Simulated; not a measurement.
# Mn2As: which magnetic order is lowest, part 2 of 2

Wanted: the moments of Mn2As and the energy of each order that was tried.

Plane-wave spin-polarised DFT; first run at PBEsol; each input names its own settings.

So far, largest site moment (μB): step 2 (start 1: ferro ++++) 3.24; step 3 (start 2: antiferro +−+−) 3.32; step 4 (run 3 (antiferro ++−−)) 3.41.

In doubt: warnings of the run leave room for a lower electronic state (step 6), so energies may not be the lowest and differences between runs may mislead; couplings from runs with rigid moments are approximate, which bears on exchange couplings and what follows from them.

## (5) Order 4, typed as antiferro q=(0,1/2,1/2) +−+−−++−

Level of this step: PBEsol; plane-wave spin-polarised DFT, collinear, default PAW files, self-consistent single point.

Wavevectors q are in fractions of the reciprocal vectors of the first cell as typed.

The cell is doubled to 12 atoms to hold this order.

The input, input.yaml:

```yaml
crystal:
  lattice:
    - [3.769, 0.0, 0.0]
    - [0.0, 7.538, 0.0]
    - [0.0, 3.769, 6.278]
  atoms:
    - { symbol: Mn, position: [0.0, 0.0, 0.0], spin: 3.5 }
    - { symbol: Mn, position: [0.0, 0.5, 0.0], spin: -3.5 }
    - { symbol: Mn, position: [0.5, 0.25, 0.0], spin: 3.5 }
    - { symbol: Mn, position: [0.5, 0.75, 0.0], spin: -3.5 }
    - { symbol: Mn, position: [0.5, 0.665, 0.67], spin: -3.5 }
    - { symbol: Mn, position: [0.5, 0.165, 0.67], spin: 3.5 }
    - { symbol: Mn, position: [0.0, 0.085, 0.33], spin: 3.5 }
    - { symbol: Mn, position: [0.0, 0.585, 0.33], spin: -3.5 }
    - { symbol: As, position: [0.5, 0.8675, 0.265] }
    - { symbol: As, position: [0.5, 0.3675, 0.265] }
    - { symbol: As, position: [0.0, 0.8825, 0.735] }
    - { symbol: As, position: [0.0, 0.3825, 0.735] }
magnetization:
  spin_polarized: true
kpoints:
  mp_grid: { grid: [12, 7, 7] }
hamiltonian:
  xc: pbesol
scf:
  occupations: { method: fermi_dirac, width: 0.1 }
checkpoint:
  write: ground.run
  compress: false
  write_wavefunctions: false
  write_every: 100000
```

Launch:

```sh
dft run input.yaml --threads 4 --pin off --max-ram 8192MiB --backend cpu --events-out ev --progress --plain --runs-dir out
```

Numbers of over 12 decimals in the logs are rounded to 6 here.

The program printed:

```text
Engine: dft, aarch64-unknown-linux-gnu
Pseudopotentials: kind: paw
Pseudopotential: Mn, paw, valence charge 15, recommended cutoff 420 eV (normal), Mn.paw
Pseudopotential: As, paw, valence charge 15, recommended cutoff 420 eV (normal), As.paw
Functional definition: PBEsol
  exchange = pbesol_x
  correlation = pbesol_c
Crystal: 12 atoms, lattice volume = 178.363 Å³
Basis set: ecut = 420 eV, 3489 PW (Γ)
Bands: 125, of which v1, the nominal top of the filled ones, is band 90 counted from 1 (89 counted from 0)
Symmetry: 4 space group operations
[...]
Starting moments: Σ|m| = 28 μB on 8 of 12 sites; this step starts from the density that it was given
[...]
the translation (0, 0.5, 0) carries every atom to within crystal.symmetry.tolerance of an atom of its element with the starting moment reversed, but both spin channels are solved: the run starts from a saved state that isn't shown to keep it, or this solve from the single point that its walk made first
[...]
spin=Collinear: Kerker preconditioning applied to the charge; magnetization (m = ρ↑ − ρ↓) channel mixes plain (no charge-response kernel on spin).
[...]
```

The job ended after 5 min (4 threads of Arm Neoverse V2, shared host; peak memory 5.1 GiB).

The run was cut off at its time limit.

## (6) Start 5: antiferro q=(0,0,1/2) +−−++−+−

A self-consistent run from these starting moments shows which magnetic state they lead to.

This order needs a doubled cell of 12 atoms.

input.yaml, the sections that differ from step 5:

```yaml
crystal:
  lattice:
    - [3.769, 0.0, 0.0]
    - [0.0, 3.769, 0.0]
    - [0.0, 0.0, 12.556]
  atoms:
    - { symbol: Mn, position: [0.0, 0.0, 0.0], spin: 3.5 }
    - { symbol: Mn, position: [0.0, 0.0, 0.5], spin: -3.5 }
    - { symbol: Mn, position: [0.5, 0.5, 0.0], spin: -3.5 }
    - { symbol: Mn, position: [0.5, 0.5, 0.5], spin: 3.5 }
    - { symbol: Mn, position: [0.5, 0.0, 0.335], spin: 3.5 }
    - { symbol: Mn, position: [0.5, 0.0, 0.835], spin: -3.5 }
    - { symbol: Mn, position: [0.0, 0.5, 0.165], spin: 3.5 }
    - { symbol: Mn, position: [0.0, 0.5, 0.665], spin: -3.5 }
    - { symbol: As, position: [0.5, 0.0, 0.1325] }
    - { symbol: As, position: [0.5, 0.0, 0.6325] }
    - { symbol: As, position: [0.0, 0.5, 0.3675] }
    - { symbol: As, position: [0.0, 0.5, 0.8675] }
kpoints:
  mp_grid: { grid: [12, 12, 4] }
# magnetization, hamiltonian, scf, checkpoint: as in step 5
```

The program printed:

```text
[...]
Crystal: 12 atoms, lattice volume = 178.363 Å³
Basis set: ecut = 420 eV, 3449 PW (Γ)
Bands: 125, of which v1, the nominal top of the filled ones, is band 90 counted from 1 (89 counted from 0)
Symmetry: 8 space group operations
[...]
k-points: 147 of 576
[...]
Starting moments: Σ|m| = 28 μB on 8 of 12 sites
[...]
Free energy (F): -50202.753323 eV
[...]
Internal energy: -50202.343739 eV  (E = F + TS)
E sigma→0 (E₀):  -50202.548531 eV
Entropy (-TS):   -0.409585 eV (-34.132 meV/atom)
Fermi energy:    15.167845 eV
[...]
[key lines of the parts left out:]
SCF converged after 15 iterations
Magnetization: 0.0000 μB (90.0000 up, 90.0000 down)
```

Elapsed: 3.6 min, on 4 threads; peak memory 4.3 GiB; 14 min of CPU time.

The run ends antiferromagnetic, with moments up to 3.34 μB, 1.74 meV an atom above the first run in free energy.

## (7) Energies of the orders

Lowest of the starts tried; no proof of the ground state. Ranking, by row:

```
                   typed order        final state  order kept  energy over the lowest (meV an atom)  energy (meV a magnetic atom)  largest moment (μB)  net moment (μB a cell)  atoms
                antiferro ++--      ferrimagnetic         yes                                     0                             0                3.408                  -2.746      6
                antiferro +-+-  antiferromagnetic         yes                                 48.23                         72.35                3.321                       0      6
                    ferro ++++      ferromagnetic         yes                                 61.48                         92.22                 3.24                    10.6      6
antiferro q=(0,0,1/2) +--++-+-  antiferromagnetic         yes                                 63.22                         94.83                3.344                       0     12
```

## (8) Check by the couplings

Couplings from a run on the lowest state (rigid moments), for some of the shells:

```
 pair  distance (Å)  mean J (meV)  range within the shell (meV)
Mn–Mn          2.67         -1.81                             0
Mn–Mn          2.80         -17.7                             0
Mn–Mn          3.41         -3.31                             0
Mn–Mn          3.77          2.68                           4.0
Mn–Mn          4.61         -4.24                             0
Mn–Mn          4.70        0.0860                             0
Mn–Mn          4.93         -3.78                             0
Mn–Mn          5.33          1.45                           2.2
```

With E = −Σ J e·e over ordered pairs, summed pair by pair out to 8.00 Å, the orders cost (meV a magnetic atom):

```
                   typed order  self-consistent  from the couplings
                antiferro ++--              0.0                 0.0
                antiferro +-+-             72.3                53.7
                    ferro ++++             92.2               175.8
antiferro q=(0,0,1/2) +--++-+-             94.8                80.7
```

## (9) Summary of results

```
lowest state found                : ferrimagnetic (typed antiferro ++−−)
largest site moment in that state : 3.41 μB
net moment a cell in that state   : -2.75 μB
next state                        : antiferromagnetic, 72.3 meV a magnetic atom higher
```

Of the runs that finished, the ferrimagnetic state from the start «antiferro ++−−» lies lowest, with moments up to 3.41 μB, 72 meV a magnetic atom below the next, an antiferromagnetic state. The couplings rank the orders otherwise than the self-consistent runs; why was not tested. Not in the ranking, since the run did not finish: «antiferro q=(0,1/2,1/2) +−+−−++−».

**Limits.** Only free energies at a smearing of 0.1 eV are compared; with states at the Fermi level the differences shift at zero width. Only the starts of this study were tried; further patterns, canted and longer-period orders are not in the ranking. The cell is a database entry; whether it is the phase that this substance takes at low temperature was not checked, so the results belong to this structure alone.

[Logs and program files are shortened in this print: banners, set-up blocks, solver, clock and traceback lines can be left out without a mark of their own.]

[Logs are printed without paths, hosts, clocks, repeated set-up lines and the standing remarks that a program may print on its own settings, such as how far it seeks lower states.]

[Hosts, paths, dates, database ids (printed as entryN), source tags and the programs' standing remarks are cut or masked in the printed files.]

[Where a cell is said to come from a database of computed structures, the database is the Materials Project.]
